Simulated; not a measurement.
# Y_Ga in GaN (P6_3mc), charge +1, part 2 of 2

Aim: the structure, spin and electronic states of Y_Ga in GaN (P6_3mc) with charge +1. The model is a cell of 72 host atoms with 1 Ga taken out and 1 Y put in.

Plane-wave PAW DFT, r2SCAN; relaxation and single points of a defect supercell at fixed charge in a uniform background.

So far: Starting point; Relaxing the atoms, r2SCAN.

**3. Single point**

Level of this step: plane-wave PAW DFT, r2SCAN; single point of a charged defect supercell on the structure relaxed with r2SCAN; PAW set soft_1.

Defect states can disperse in a cell of this size, so the energy is taken again at a 2×2×2 shifted mesh, on the relaxed structure. This run also reports how far each state near the gap is spread, and the spin density at the nuclei.

The sampling is now a 2×2×2 shifted mesh.

Input file qp1_M1.point/input.yaml:

```yaml
crystal:
  checkpoint: "../qp1_M1.relax.run"
  host: checkpoint
total_charge: 1
basis:
  ecutwfc: 500
  xc_grid: 2
hamiltonian:
  xc: r2scan
  pseudopotentials: { kind: paw, paw: { folder: soft_1 } }
kpoints:
  mp_grid: { grid: [2, 2, 2], shift: [0.5, 0.5, 0.5] }
magnetization:
  spin_polarized: true
  initial_magnetization: 1
  spin_locking: { lock_magnetization: hard }
scf:
  occupations: { method: fermi_dirac, width: 0.01 }
  max_iter: 100
output:
  forces: true
  eigenvalues: true
  charged_corrections:
    epsilon: [5.83, 5.83, 6.02]
    static_epsilon: [10.1, 10.1, 11.19]
    defect_position: [0.444444, 0.555556, 0.499553]
  eigenstates: { localisation: true }
  populations: true
  efg: {}
checkpoint:
  read: "../qp1_M1.relax.run"
  write: "../qp1_M1.point.run"
  compress: false
  write_wavefunctions: false
  write_every: 100000
```

On the command line:

```
$ dft run input.yaml --threads 8 --pin off --max-ram 15073MiB --backend cpu --events-out ev --progress --plain --runs-dir out
```

Numbers of over 12 decimals in the logs are rounded to 6 here.

Log:

```text
[...]
crystal.checkpoint: the structure is that of <dir>, a `relax` run, at its step 7: its result, under r2scan at a charge of 1 e; 72 atoms read, 0 with a starting moment; crystal.structure_sha256 for this input is
Y: output.efg is read without spin–orbit coupling, which moves field gradients at and beside such atoms by some per cent and up to a factor of two; PAW files take it under magnetization.noncollinear and magnetization.spin_orbit
[...]
Crystal: 72 atoms, lattice volume = 818.845 Å³
Basis set: ecut = 500 eV, 20899 PW (Γ), exchange–correlation on 144×144×160 points (8 copies of the dense FFT grid, shifted against one another)
Bands: 395, of which v1, the nominal top of the filled ones, is band 323 counted from 1 (322 counted from 0)
Symmetry: 1 space group operations
[...]
k-points: 4 of 8 (time reversal used)
[...]
Stability of the state it starts from, as read at its close in the collinear treatment: not read, because the mixer in use, unlike msr1, does not test its closes by its own steps (another_mixer); its run was given moments
Starting moments: Σ|m| = 1 μB on 72 of 72 sites; this step starts from the density that it was given
[...]
SCF iter   1: F=—  HF=-150429.797149 eV  |F-HF|=—  |Δ(HF+E_count)|=         —  Δρ=3.41e-3 (↑1.22e-3 ↓3.41e-3)  dr2=2.45e-1  dr2_τ=2.94e-3  dr2_m=2.52e-2  M=1.000 μB ∫|m|=1.226 μB  β_m=1.20  ethr=3.77e-5  ⟨swp⟩=3.0  Hψ=16178  notcnv=0
[...]
spin=Collinear: Kerker preconditioning applied to the charge; magnetization (m = ρ↑ − ρ↓) channel mixes plain (no charge-response kernel on spin).
SCF iter   2: F=—  HF=-150429.803138 eV  |F-HF|=—  |Δ(HF+E_count)|=   5.99e-3  Δρ=2.25e-3 (↑1.23e-3 ↓2.25e-3)  dr2=2.93e-1  dr2_τ=4.66e-4  dr2_m=2.90e-3  M=1.000 μB ∫|m|=1.217 μB  β_m=1.20  ethr=3.77e-5  ⟨swp⟩=2.0  Hψ=6312  notcnv=0  κ⁻¹=1.0e0(r=1)
[...]
SCF iter  19: F=-150429.787351 eV  HF=-150429.787351 eV  |F-HF|=1.47e-8  |Δ(HF+E_count)|=   2.44e-8  Δρ=9.58e-7 (↑8.67e-7 ↓9.58e-7)  dr2=4.02e-8  dr2_τ=1.83e-10  dr2_m=4.09e-10  M=1.000 μB ∫|m|=1.225 μB  ethr=1.55e-11  ⟨swp⟩=3.0  Hψ=8346  notcnv=0
SCF 1 converged in 19 iterations: F = -150429.787351 eV  dr2 = 4.02e-8
[...]
this state was not tested for a lower state beside it, because the mixer in use, unlike msr1, does not test its closes by its own steps (another_mixer; see scf.mixing.algorithm and scf.lower_state_search)
SCF converged after 19 iterations
Magnetization: 1.0000 μB (323.0000 up, 322.0000 down)
Absolute magnetization: 1.2266 μB (∫|ρ↑−ρ↓|, with the PAW one-centre terms)
[...]
Per-site moments (μB) at R_I (Å): [(0.000413201, 0.799471), (0.00107597, 0.790596), (0.015068, 0.802421), [... 69 left out ...]
Free energy (F): -150429.787351 eV
[...]
Internal energy: -150429.784632 eV  (E = F + TS)
E sigma→0 (E₀):  -150429.785992 eV
Entropy (-TS):   -0.002719 eV (-0.038 meV/atom)
Fermi energy:    9.469440 (↑ 11.170369, ↓ 9.459081) eV
[...]
--- Forces (eV/Å), atoms counted from 1 ---
  atom   1  Ga     0.01407307     0.07518317     0.04350494
  atom   2  Ga     0.00074265     0.06275772    -0.09305021
  [... 8 atoms left out ...]
  atom  11  N      0.10390849    -0.11355058     0.01759235
  [... 22 atoms left out ...]
  atom  34  Y     -0.08883254     0.06454484    -0.08336037
  atom  35  N     -0.06832281     0.05965109    -0.02146586
  atom  36  N     -0.00647303     0.01961226    -0.05335930
  [... 3 atoms left out ...]
  atom  40  N     -0.02125107    -0.00642469     0.15504740
  [... 1 atom left out ...]
  atom  42  Ga     0.13938633     0.06748605    -0.08139357
  atom  43  N      0.15196423    -0.02637406     0.00797986
  [... 1 atom left out ...]
  atom  45  Ga    -0.02260547    -0.02181259    -0.02791075
  [... 20 atoms left out ...]
  atom  66  Ga    -0.09205416    -0.04084730    -0.08448817
  [... 6 atoms left out ...]
  max |Σ_I F_I| component: 1.08e-2 eV/Å
--- PAW observables at the nuclei: V_zz in 10²¹ V/m², potentials from the cell's mean, atoms counted from 1 ---
  [... 2 lines on atoms farther from the defect left out ...]
  atom   2  Ga V_zz =    -1.990351   η = 0.5850   by run symmetry: allowed
            electrostatic potential = -4135.481377 V   contact ρ = 191344.832385 e/Å³   contact ρ_s (e/Å³): all electrons -0.228926, valence -0.226401
  [... 16 lines on atoms farther from the defect left out ...]
  atom  11  N  V_zz =    -4.196424   η = 0.0284   by run symmetry: allowed
[...]
atom  34  Y  V_zz =    -0.726413   η = 0.5368   by run symmetry: allowed
[...]
atom  35  N  V_zz =    -3.596229   η = 0.0653   by run symmetry: allowed
[...]
atom  36  N  V_zz =    -0.266911   η = 0.0457   by run symmetry: allowed
[...]
atom  40  N  V_zz =    -4.804928   η = 0.0291   by run symmetry: allowed
[...]
atom  42  Ga V_zz =    -1.909556   η = 0.2448   by run symmetry: allowed
[...]
atom  43  N  V_zz =    -4.167708   η = 0.0278   by run symmetry: allowed
[...]
atom  45  Ga V_zz =    -1.133144   η = 0.9542   by run symmetry: allowed
[...]
atom  66  Ga V_zz =    -2.014466   η = 0.4941   by run symmetry: allowed
[...]
F Makov-Payne    = n/a  (the rows are of the electrons' constant alone; dft place-levels tells what screens the charge)
[...]
--- Band table (eV; the first three rows and the last of 8) ---
[...]
[... further k-points left out ...]
--- Löwdin populations: 72 sites ---
  site symbol       q [e]    m [muB]
     0     Ga     12.1359    -0.0036
     1     Ga     12.1561    -0.0055
  [... 8 atoms left out ...]
    10      N      5.7869     0.0763
  [... 22 atoms left out ...]
    33      Y      9.9430     0.0227
    34      N      5.7732     0.1343
    35      N      5.7953     0.0528
  [... 3 atoms left out ...]
    39      N      5.8090     0.0116
  [... 1 atom left out ...]
    41     Ga     12.1533    -0.0059
    42      N      5.7864     0.0776
  [... 1 atom left out ...]
    44     Ga     12.1539    -0.0023
  [... 20 atoms left out ...]
    65     Ga     12.1556    -0.0055
  [... 6 atoms left out ...]
  spilling = 0.001738 (of n_electrons = 645.000000)
```

Wall time 4.8 min (8 threads of Arm Neoverse V2, shared host); peak memory 9.9 GiB.

Under r2SCAN at a 2×2×2 shifted mesh the largest force component on this structure is 0.16 eV/Å, so it isn't at rest in these settings.

States next to the filling edge at the first k-point, on the run's own zero (eigenstates.tsv). The participation number counts the atoms that a state is spread over, of 72; bands count from 0.

| spin | band | energy (eV) | occupation | participation | largest share on | share |
| --- | --- | --- | --- | --- | --- | --- |
| down | 316 | 8.991 | 1.00 | 44.6 | N32 | 0.04 |
| down | 317 | 9.017 | 1.00 | 40.6 | N11 | 0.07 |
| down | 318 | 9.081 | 1.00 | 37.4 | N43 | 0.08 |
| down | 319 | 9.154 | 1.00 | 26.3 | N11 | 0.12 |
| down | 320 | 9.276 | 1.00 | 43.3 | N35 | 0.05 |
| down | 321 | 9.319 | 1.00 | 41.8 | N43 | 0.06 |
| down | 322 | 9.484 | 0.07 | 12.8 | N35 | 0.20 |
| down | 323 | 13.536 | 0.00 | 68.6 | N19 | 0.02 |
| down | 324 | 14.203 | 0.00 | 49.7 | Y34 | 0.07 |
| down | 325 | 14.317 | 0.00 | 59.1 | N36 | 0.03 |
| down | 326 | 14.457 | 0.00 | 53.7 | Y34 | 0.07 |
| up | 317 | 8.953 | 1.00 | 40.4 | N11 | 0.06 |
| up | 318 | 9.039 | 1.00 | 41.0 | N43 | 0.05 |
| up | 319 | 9.085 | 1.00 | 33.0 | N40 | 0.08 |
| up | 320 | 9.192 | 1.00 | 27.6 | N35 | 0.10 |
| up | 321 | 9.274 | 1.00 | 46.7 | N51 | 0.04 |
| up | 322 | 9.322 | 1.00 | 38.9 | N35 | 0.06 |
| up | 323 | 13.503 | 0.00 | 68.7 | N19 | 0.02 |
| up | 324 | 14.181 | 0.00 | 50.2 | Y34 | 0.06 |
| up | 325 | 14.289 | 0.00 | 59.3 | N36 | 0.03 |
| up | 326 | 14.440 | 0.00 | 52.5 | Y34 | 0.08 |
| up | 327 | 14.538 | 0.00 | 47.6 | Y34 | 0.08 |

Löwdin populations of the atoms near the centre, and their excess over far atoms of the same element, which can also hold differences between inequivalent host sites (the log counts sites from 0):

| atom | distance from the centre (Å) | electrons | excess |
| --- | --- | --- | --- |
| Y34 | 0.09 | 9.943 | - |
| N40 | 2.11 | 5.809 | 0.002 |
| N43 | 2.18 | 5.786 | -0.020 |
| N11 | 2.18 | 5.787 | -0.020 |
| N35 | 2.24 | 5.773 | -0.033 |
| N36 | 3.16 | 5.795 | -0.011 |
| Ga66 | 3.22 | 12.156 | 0.020 |
| Ga42 | 3.22 | 12.153 | 0.018 |

The largest moments in the atoms' spheres: N35 0.10, N43 0.06, N11 0.06, N27 0.06, N59 0.05, N36 0.04 μB.

Contact couplings A = (2/3) μ0 ge μB gN μN ρs / (2S h), for each element's most abundant magnetic isotope:

```csv
atom,isotope,distance from the centre (Å),contact spin density (e/Å³),A (MHz)
Ga33,69Ga,3.28,-0.346,-55.1
Ga26,69Ga,3.24,-0.325,-51.8
Ga58,69Ga,3.24,-0.320,-51.0
Ga42,69Ga,3.22,-0.270,-43.1
Ga10,69Ga,3.23,-0.263,-42.0
Ga41,69Ga,3.25,-0.262,-41.8
Ga9,69Ga,3.25,-0.260,-41.5
Ga50,69Ga,5.51,-0.252,-40.1
Ga66,69Ga,3.22,-0.230,-36.7
Ga2,69Ga,3.23,-0.229,-36.5
```

From the caveats of place-levels on the r2SCAN run of this state at a 2×2×2 shifted mesh, each cut to its opening words:

- charge +1 (1 μB): it parts from the run at its places by a charge that spreads by about 2.3 Å along one vector (1.4 Å or more is wide), by its potential at epsilon [5.83, 5.83, [...]
- charge +1 (1 μB): a band-filling correction moves a carrier to the host's band edge, which changes its energy by -0.270 eV
- charge +1 (1 μB): the host's ions (past the first shell or, of a walk that freed a part, those that it held) aren't shown at rest: they stand up to 0.104 Å off their sites, 2.15 [...]
- charge +1 (1 μB): its displacements don't fall off away from the defect: farther atoms stand 0.015 Å off the host's places
- charge +1 (1 μB): flagged: stability check not made

**4. Summary of results**

| Quantity | Value |
| --- | --- |
| charge | +1 |
| total moment | 1.00 μB, locked in the input |
| energy gained in the first finished relaxation of this state as set up | 3.82 eV, from the randomly displaced start |
| largest displacement from the ideal sites | 0.29 Å |
| neighbours of Y34 | N 2.17, N 2.17, N 2.18, N 2.20, N 3.07, Ga 3.18, Ga 3.19, Ga 3.19, Ga 3.21, Ga 3.21, Ga 3.22, Ga 3.23 Å |
| move of Y34 off its site | 0.09 Å |
| states at the filling edge | filled in part |
| largest moment in an atom's sphere | 0.10 μB on N35 |

What this shows: At charge +1 the cell relaxes by 3.82 eV from its start (a figure that depends in part on that start) in its first finished relaxation; after the last one (r2SCAN) atoms stand up to 0.29 Å from the ideal sites. place-levels (r2SCAN) holds charge +1 at 1 μB, and puts (+1/0) at -0.05 eV (with band filling) above the valence top, with a gap of 2.35 eV. The energy fell by 3.823 eV from the randomly displaced start; against the sites as typed, N35 ends farthest off, by 0.29 Å, once the mean shift is taken out. Against a neutral run at the same places, place-levels reads the difference in charge as wide (2.31 Å where it is widest against the cell, wide from 1.43 Å); the carrier so read can be that of either run. Under r2SCAN at a 2×2×2 shifted mesh, some levels at the filling edge are filled in part, under a smearing of 0.01 eV. Under r2SCAN at a 2×2×2 shifted mesh, the place-levels run that reads this state adds a band-filling term of -0.27 eV, which it does where it finds carriers beyond a band edge of the host. Under r2SCAN the spin or a carrier reads as spread out; as far as it is, those hyperfine couplings shrink as the cell grows and aren't those of a centre alone. Limits: r2SCAN makes the gap too small and tends to spread out bound carriers; force components of up to 0.16 eV/Å remain in a run at the final settings.

[Logs are printed without paths, hosts, clocks, repeated set-up lines and the standing remarks that a program may print on its own settings, such as how far it seeks lower states.]

[Hosts, paths, dates, database ids (printed as entryN), source tags and the programs' standing remarks are cut or masked in the printed files.]

[A defect's name tells the site on which it was built; relaxed atoms can leave that site.]

[For some hosts the program warned that the k-mesh of the response run may be too coarse for force constants and the static dielectric constant; such warnings are not shown here.]
